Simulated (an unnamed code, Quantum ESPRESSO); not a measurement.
# Monolayer H-MoTe2: surface electronic structure, part 4 of 7

How far below the vacuum do the levels of monolayer H-MoTe2 lie, and where along the normal do they sit?

From the literature, measured:
- Band energy, valence band maximum at K minus valence band top at Gamma: 0.615 eV (ARPES (He I, 21.2 eV); pristine exfoliated monolayer, measured at 30-40 K). “Direct Measurement of the Electronic Structure and band gap nature of atomic-layer-thick 2H-MoTe2”, 2020, arxiv:2001.05894.
- Spin–orbit splitting, valence band spin splitting at K: 212 meV (ARPES, Gaussian fit of EDC; pristine exfoliated monolayer, measured at 30-40 K). “Direct Measurement of the Electronic Structure and band gap nature of atomic-layer-thick 2H-MoTe2”, 2020, arxiv:2001.05894.

The unnamed code and Quantum ESPRESSO 7.5; DFT, LDA, plane-wave PAW, default files, scalar-relativistic (the session's first sound run).

So far, gap on the k-mesh (eV): step 2 (the crystal that the slab is cut from) 1.04.

**6. Quantum ESPRESSO: self-consistent run**

This step: DFT, LDA, plane waves, ultrasoft GBRV pseudopotentials, scalar-relativistic (Quantum ESPRESSO 7.5).

The main run's cell is run in Quantum ESPRESSO, with other potentials, to see which digits hang on the program.

Input file scf.in:

```
&control
  calculation = 'scf'
  prefix = 'pes'
  outdir = './tmp'
  pseudo_dir = './pp'
  tprnfor = .true.
/
&system
  ibrav = 0
  nat = 3
  ntyp = 2
  ecutwfc = 40.0
  ecutrho = 200.0
  occupations = 'smearing'
  nbnd = 21
  smearing = 'fd'
  degauss = 0.00147
/
&electrons
  conv_thr = 3e-09
  mixing_beta = 0.3
  electron_maxstep = 120
  mixing_mode = 'local-TF'
/
ATOMIC_SPECIES
Te 127.6000 te_lda_v1.uspp.F.UPF
Mo 95.9500 mo_lda_v1.uspp.F.UPF
CELL_PARAMETERS angstrom
 3.560232814 0.000000000 0.000000000
 -1.780116407 3.083252060 0.000000000
 0.000000000 0.000000000 18.579974000
ATOMIC_POSITIONS crystal
Te 0.333333333 0.666666667 0.594230620
Mo 0.000000000 -0.000000000 0.500000000
Te 0.333333333 0.666666667 0.405769380
K_POINTS automatic
12 12 1 0 0 0
```

Launch:

```
> OMP_NUM_THREADS=1 mpirun -n 4 pw.x -nk 4 -in scf.in > scf.out
```

The program printed:

```text
Program PWSCF v.7.5 starts

     This program is part of the open-source Quantum ESPRESSO suite
     for quantum simulation of materials; please cite
         "P. Giannozzi et al., J. Phys.:Condens. Matter 21 395502 (2009);
         "P. Giannozzi et al., J. Phys.:Condens. Matter 29 465901 (2017);
         "P. Giannozzi et al., J. Chem. Phys. 152 154105 (2020);
          URL
     in publications or presentations arising from this work. More details at

     Parallel version (MPI & OpenMP), running on       4 processor cores
     Number of MPI processes:                 4
     Threads/MPI process:                     1

     MPI processes distributed on     1 nodes
     379319 MiB available memory on the printing compute node when the environment starts

     Current dimensions of program PWSCF are:
     Max number of different atomic species (ntypx) = 10
     Max number of k-points (npk) =  40000
     Max angular momentum in pseudopotentials (lmaxx) =  4
     Message from routine setup:
     using ibrav=0 with symmetry is DISCOURAGED, use correct ibrav instead

     K-points division:     npool     =       4
     Subspace diagonalization in iterative solution of the eigenvalue problem:
     a serial algorithm will be used

     G-vector sticks info
     --------------------
     sticks:   dense  smooth     PW     G-vecs:    dense   smooth      PW
     Sum         625     499    151                65703    47187    7847

     Using Slab Decomposition

     bravais-lattice index     =            0
     lattice parameter (alat)  =       6.7279  a.u.
     unit-cell volume          =    1376.3508 (a.u.)^3
     number of atoms/cell      =            3
     number of atomic types    =            2
     number of electrons       =        26.00
     number of Kohn-Sham states=           21
     kinetic-energy cutoff     =      40.0000  Ry
     charge density cutoff     =     200.0000  Ry
     scf convergence threshold =      3.0E-09
     mixing beta               =       0.3000
     number of iterations used =            8  local-TF  mixing
     Exchange-correlation= SLA  PZ   NOGX NOGC
                           (   1   1   0   0   0   0   0)

     celldm(1)=   6.727865  celldm(2)=   0.000000  celldm(3)=   0.000000
     celldm(4)=   0.000000  celldm(5)=   0.000000  celldm(6)=   0.000000

     crystal axes: (cart. coord. in units of alat)
               a(1) = (   1.000000   0.000000   0.000000 )
               a(2) = (  -0.500000   0.866025   0.000000 )
               a(3) = (   0.000000   0.000000   5.218753 )

     reciprocal axes: (cart. coord. in units 2 pi/alat)
               b(1) = (  1.000000  0.577350 -0.000000 )
               b(2) = (  0.000000  1.154701  0.000000 )
               b(3) = (  0.000000 -0.000000  0.191617 )

     PseudoPot. # 1 for Te read from file:
     ./pp/te_lda_v1.uspp.F.UPF
     Pseudo is Ultrasoft + core correction, Zval =  6.0
     Generated by new atomic code, or converted to UPF format
     Using radial grid of  891 points,  5 beta functions with:
                l(1) =   0
                l(2) =   0
                l(3) =   1
                l(4) =   1
                l(5) =   2
     Q(r) pseudized with  6 coefficients,  rinner =    1.800   1.800   1.800
                                                       1.800   1.800

     PseudoPot. # 2 for Mo read from file:
     ./pp/mo_lda_v1.uspp.F.UPF
     Pseudo is Ultrasoft + core correction, Zval = 14.0
     Generated by new atomic code, or converted to UPF format
     Using radial grid of  889 points,  6 beta functions with:
                l(1) =   0
                l(2) =   0
                l(3) =   1
                l(4) =   1
                l(5) =   2
                l(6) =   2
     Q(r) pseudized with  6 coefficients,  rinner =    1.000   1.000   1.000
                                                       1.000   1.000

     atomic species   valence    mass     pseudopotential
     Te                6.00   127.60000     Te( 1.00)
     Mo               14.00    95.95000     Mo( 1.00)

     12 Sym. Ops. (no inversion) found

   Cartesian axes

     site n.     atom                  positions (alat units)
         1        Te     tau(   1) = (  -0.0000000   0.5773503   3.1011426  )
         2        Mo     tau(   2) = (   0.0000000   0.0000000   2.6093763  )
         3        Te     tau(   3) = (  -0.0000000   0.5773503   2.1176100  )

     number of k points=    19  Fermi-Dirac smearing, width (Ry)=  0.0015
                       cart. coord. in units 2pi/alat
        k(    1) = (   0.0000000   0.0000000   0.0000000), wk =   0.0138889
        k(    2) = (   0.0000000   0.0962250   0.0000000), wk =   0.0833333
        k(    3) = (   0.0000000   0.1924501   0.0000000), wk =   0.0833333
        k(    4) = (   0.0000000   0.2886751   0.0000000), wk =   0.0833333
        k(    5) = (   0.0000000   0.3849002   0.0000000), wk =   0.0833333
        k(    6) = (   0.0000000   0.4811252   0.0000000), wk =   0.0833333
        k(    7) = (   0.0000000  -0.5773503   0.0000000), wk =   0.0416667
        k(    8) = (   0.0833333   0.1443376   0.0000000), wk =   0.0833333
        k(    9) = (   0.0833333   0.2405626   0.0000000), wk =   0.1666667
        k(   10) = (   0.0833333   0.3367877   0.0000000), wk =   0.1666667
        k(   11) = (   0.0833333   0.4330127   0.0000000), wk =   0.1666667
        k(   12) = (   0.0833333   0.5292377   0.0000000), wk =   0.1666667
        k(   13) = (   0.1666667   0.2886751   0.0000000), wk =   0.0833333
        k(   14) = (   0.1666667   0.3849002   0.0000000), wk =   0.1666667
        k(   15) = (   0.1666667   0.4811252   0.0000000), wk =   0.1666667
        k(   16) = (   0.1666667   0.5773503   0.0000000), wk =   0.0833333
        k(   17) = (   0.2500000   0.4330127   0.0000000), wk =   0.0833333
        k(   18) = (   0.2500000   0.5292377   0.0000000), wk =   0.1666667
        k(   19) = (   0.3333333   0.5773503   0.0000000), wk =   0.0277778

     Dense  grid:    65703 G-vectors     FFT dimensions: (  32,  32, 160)

     Smooth grid:    47187 G-vectors     FFT dimensions: (  27,  27, 144)

     Initial potential from superposition of free atoms

     starting charge      25.9988, renormalised to      26.0000

     negative rho (up, down):  2.544E-03 0.000E+00
     Starting wfcs are   21 randomized atomic wfcs

     Self-consistent Calculation

[...]
Davidson diagonalization with overlap
     ethr =  1.72E-06,  avg # of iterations =  1.4

     negative rho (up, down):  2.656E-03 0.000E+00

     total energy              =    -192.62031039 Ry
     estimated scf accuracy    <       0.00022487 Ry

     iteration # 10     ecut=    40.00 Ry     beta= 0.30
     Davidson diagonalization with overlap
     ethr =  8.65E-07,  avg # of iterations =  5.1

     negative rho (up, down):  2.464E-03 0.000E+00

     total energy              =    -192.62033750 Ry
     estimated scf accuracy    <       0.00002501 Ry

     iteration # 11     ecut=    40.00 Ry     beta= 0.30
     Davidson diagonalization with overlap
     ethr =  9.62E-08,  avg # of iterations =  2.0

     negative rho (up, down):  2.421E-03 0.000E+00

     total energy              =    -192.62034305 Ry
     estimated scf accuracy    <       0.00000383 Ry

     iteration # 12     ecut=    40.00 Ry     beta= 0.30
     Davidson diagonalization with overlap
     ethr =  1.47E-08,  avg # of iterations =  2.0

     negative rho (up, down):  2.444E-03 0.000E+00

     total energy              =    -192.62034352 Ry
     estimated scf accuracy    <       0.00000081 Ry

     iteration # 13     ecut=    40.00 Ry     beta= 0.30
     Davidson diagonalization with overlap
     ethr =  3.12E-09,  avg # of iterations =  1.1

     negative rho (up, down):  2.455E-03 0.000E+00

     total energy              =    -192.62034348 Ry
     estimated scf accuracy    <       0.00000025 Ry

     iteration # 14     ecut=    40.00 Ry     beta= 0.30
     Davidson diagonalization with overlap
     ethr =  9.60E-10,  avg # of iterations =  2.0

     negative rho (up, down):  2.453E-03 0.000E+00

     total energy              =    -192.62034356 Ry
     estimated scf accuracy    <       0.00000006 Ry

     iteration # 15     ecut=    40.00 Ry     beta= 0.30
     Davidson diagonalization with overlap
     ethr =  2.14E-10,  avg # of iterations =  2.0

     negative rho (up, down):  2.455E-03 0.000E+00

     End of self-consistent calculation

          k = 0.0000 0.0000 0.0000 (  5891 PWs)   bands (ev):

   -60.3208 -34.5214 -34.4292 -34.4292 -12.4913 -11.4121  -4.7891  -1.6432
    -1.6432  -1.3077  -0.7879  -0.7879  -0.0682   3.2813   3.2813   3.6083
     3.6083   4.4806   4.9679   5.4247   6.3176

          k = 0.0000 0.0962 0.0000 (  5893 PWs)   bands (ev):

   -60.3202 -34.5196 -34.4374 -34.4311 -12.3981 -11.3507  -4.6878  -1.8556
    -1.5925  -1.5644  -0.9178  -0.6003  -0.0883   2.9070   3.0674   3.3832
     3.4009   4.6436   5.0829   5.6059   6.7153

          k = 0.0000 0.1925 0.0000 (  5874 PWs)   bands (ev):

   -60.3186 -34.5148 -34.4596 -34.4363 -12.1286 -11.1735  -4.4106  -2.4086
    -2.0960  -1.3403  -1.2336  -0.5314  -0.2076   2.2618   2.4337   2.9241
     3.6083   4.9606   5.4116   5.9243   7.3812

          k = 0.0000 0.2887 0.0000 (  5862 PWs)   bands (ev):

   -60.3165 -34.5082 -34.4897 -34.4433 -11.7154 -10.9041  -4.0939  -3.0907
    -2.7307  -1.6001  -1.0094  -0.7806  -0.4922   1.8223   2.4032   2.5002
     3.8215   5.4103   5.9156   6.3378   7.1416

          k = 0.0000 0.3849 0.0000 (  5880 PWs)   bands (ev):

   -60.3143 -34.5197 -34.5016 -34.4504 -11.2266 -10.5923  -4.3221  -3.4436
    -3.3148  -1.9162  -1.0552  -0.7099  -0.6419   1.7668   1.9702   2.9364
     3.9580   5.6871   6.1647   6.3539   6.9440

          k = 0.0000 0.4811 0.0000 (  5892 PWs)   bands (ev):

   -60.3127 -34.5415 -34.4967 -34.4555 -10.7923 -10.3256  -4.9280  -4.0246
    -3.2000  -2.1243  -1.2041  -0.6192  -0.3415   1.6879   1.8621   3.3871
     4.0225   4.6481   6.2115   6.5800   7.1796

          k = 0.0000-0.5774 0.0000 (  5910 PWs)   bands (ev):

   -60.3122 -34.5495 -34.4950 -34.4574 -10.6085 -10.2170  -5.1945  -4.2501
    -3.1702  -2.1965  -1.2473  -0.4873  -0.2228   1.5892   1.9305   3.5746
     4.0401   4.1416   6.1851   6.8413   7.0624

          k = 0.0833 0.1443 0.0000 (  5867 PWs)   bands (ev):

   -60.3191 -34.5163 -34.4521 -34.4350 -12.2167 -11.2313  -4.4973  -2.2263
    -1.9177  -1.4257  -1.2368  -0.4295  -0.1563   2.4772   2.4886   2.9911
     3.5477   4.8705   5.3067   5.8458   7.3524

          k = 0.0833 0.2406 0.0000 (  5870 PWs)   bands (ev):

[...]
3.7408   5.2650   5.7337   6.2309   7.7985

          k = 0.0833 0.3368 0.0000 (  5883 PWs)   bands (ev):

[...]
3.8535   5.7757   6.2912   6.6752   6.8555

          k = 0.0833 0.4330 0.0000 (  5880 PWs)   bands (ev):

[...]
3.8617   5.3393   6.5204   6.6694   7.4276

          k = 0.0833 0.5292 0.0000 (  5883 PWs)   bands (ev):

[...]
3.7690   4.4360   6.8135   7.0760   7.3265

          k = 0.1667 0.2887 0.0000 (  5879 PWs)   bands (ev):

[...]
3.8180   5.7424   6.2334   6.7135   7.4166

          k = 0.1667 0.3849 0.0000 (  5869 PWs)   bands (ev):

[...]
3.8615   6.0597   6.6247   6.7851   7.3680

          k = 0.1667 0.4811 0.0000 (  5882 PWs)   bands (ev):

[...]
3.9327   5.1111   7.1191   7.1418   7.6709

          k = 0.1667 0.5774 0.0000 (  5886 PWs)   bands (ev):

   -60.3117 -34.5399 -34.4934 -34.4757 -10.4845 -10.1232  -4.8633  -4.2550
    -3.0996  -2.4902  -1.9161  -1.2462  -0.0164   1.5324   2.2195   2.7813
     3.9792   4.6015   7.2169   7.3368   7.8539

          k = 0.2500 0.4330 0.0000 (  5877 PWs)   bands (ev):

   -60.3122 -34.5276 -34.4950 -34.4795 -10.6586 -10.2236  -4.4342  -3.9568
    -2.9246  -2.6325  -2.4735  -1.0409  -0.1459   1.6524   1.9927   2.3951
     4.0245   5.6755   6.6704   7.2067   7.4123

          k = 0.2500 0.5292 0.0000 (  5894 PWs)   bands (ev):

   -60.3114 -34.5295 -34.4926 -34.4912 -10.4126 -10.0668  -4.4829  -4.2612
    -3.1567  -2.6518  -2.6252  -1.2831   0.0553   1.3822   2.3622   2.4808
     4.2235   5.0711   6.2305   7.4349   8.1640

          k = 0.3333 0.5774 0.0000 (  5895 PWs)   bands (ev):

   -60.3111 -34.5219 -34.5038 -34.4917 -10.3243 -10.0067  -4.3453  -4.1612
    -3.6193  -2.7544  -2.6451  -1.3774   0.1975   1.1896   2.2387   2.7766
     4.3745   5.2930   5.4734   7.6484   8.7296

     the Fermi energy is     0.7909 ev

!    total energy              =    -192.62034357 Ry
     estimated scf accuracy    <          7.9E-10 Ry
     smearing contrib. (-TS)   =      -0.00000000 Ry
     internal energy E=F+TS    =    -192.62034357 Ry

     The total energy is F=E-TS. E is the sum of the following terms:
     one-electron contribution =    -769.58979813 Ry
     hartree contribution      =     386.14682369 Ry
     xc contribution           =     -48.15275157 Ry
     ewald contribution        =     238.97538243 Ry

     convergence has been achieved in  15 iterations

     negative rho (up, down):  2.455E-03 0.000E+00

     Forces acting on atoms (cartesian axes, Ry/au):

     atom    1 type  1   force =     0.00000000    0.00000000    0.01116117
     atom    2 type  2   force =     0.00000000    0.00000000    0.00000000
     atom    3 type  1   force =     0.00000000    0.00000000   -0.01116117

     Total force =     0.015784     Total SCF correction =     0.000035

     XML data file, charge density, pseudopotentials, collected wavefunctions

     Called by init_run:

     Called by electrons:

     Called by c_bands:

     Called by *egterg:

     Called by h_psi:

     General routines

     Parallel routines

=------------------------------------------------------------------------------=
   JOB DONE.
=------------------------------------------------------------------------------=
```

Hardware: 4 MPI ranks of Intel Xeon 6975P-C (Granite Rapids), shared host.

Numbers from this step:

```yaml
free_energy: -2620.7333 eV
fermi_energy: 0.7909 eV
gap_on_the_k_mesh: 0.9922 eV
```

**7. Quantum ESPRESSO: planar potential**

pp.x writes the bare plus Hartree potential and average.x takes its planar mean, whose flat part in the vacuum is the vacuum level.

Input file pp.in:

```
&inputpp
  prefix = 'pes'
  outdir = './tmp'
  filplot = 'v.dat'
  plot_num = 11
/
```

Input file average.in:

```
1
v.dat
1.0
400
3
3.779
```

Launch:

```
> OMP_NUM_THREADS=1 pp.x -in pp.in > pp.out
> OMP_NUM_THREADS=1 average.x < average.in > average.out
```

The program printed:

```text
[banner, memory and clock lines left out]
Program POST-PROC v.7.5 starts

          URL

     ./tmp/pes.save/

     IMPORTANT: XC functional enforced from input :
     Exchange-correlation= PZ
                           (   1   1   0   0   0   0   0)
     Any further DFT definition will be discarded
     Please, verify this is what you really want

     G-vector sticks info

     negative rho (up, down):  2.455E-03 0.000E+00

     Calling punch_plot, plot_num =  11
     Writing data to file  v.dat
     Message from routine chdens:
     namelist plot not found or invalid, exiting
```

Numbers from this step:

| Quantity | Value |
| --- | --- |
| ionisation potential, upper face | 5.243 eV |
| upper vacuum level less the lowest empty level (Kohn–Sham affinity) | 4.251 eV |
| ionisation potential, lower face | 5.243 eV |

From the valence-band maximum. Planar mean, electrostatic potential against z:

z (Å), planar mean, electrostatic potential (eV) and a bar from the least value:
```
        0        5.2 #################
        1        5.2 #################
        2        5.2 #################
        3        5.2 #################
        4        5.2 #################
        5        5.2 #################
        6        4.3 ################
        7        9.2 ####################
        8       11.0 ######################
        9      -16.2 
       10       -5.6 ########
       11       21.5 ##############################
       12        1.3 ##############
       13        5.0 #################
       14        5.2 #################
       15        5.2 #################
       16        5.2 #################
       17        5.2 #################
       18        5.2 #################
```

(Continued in part 5 of 7.)

[Logs are printed without paths, hosts, clocks, repeated set-up lines and the standing remarks that a program may print on its own settings, such as how far it seeks lower states.]

[Hosts, paths, dates, database ids (printed as entryN), source tags and the programs' standing remarks are cut or masked in the printed files.]

[Maps of the electrostatic potential energy from the unnamed code leave out the sawtooth potential of an applied field or a dipole correction, so their vacuum need not be flat; work functions include it.]
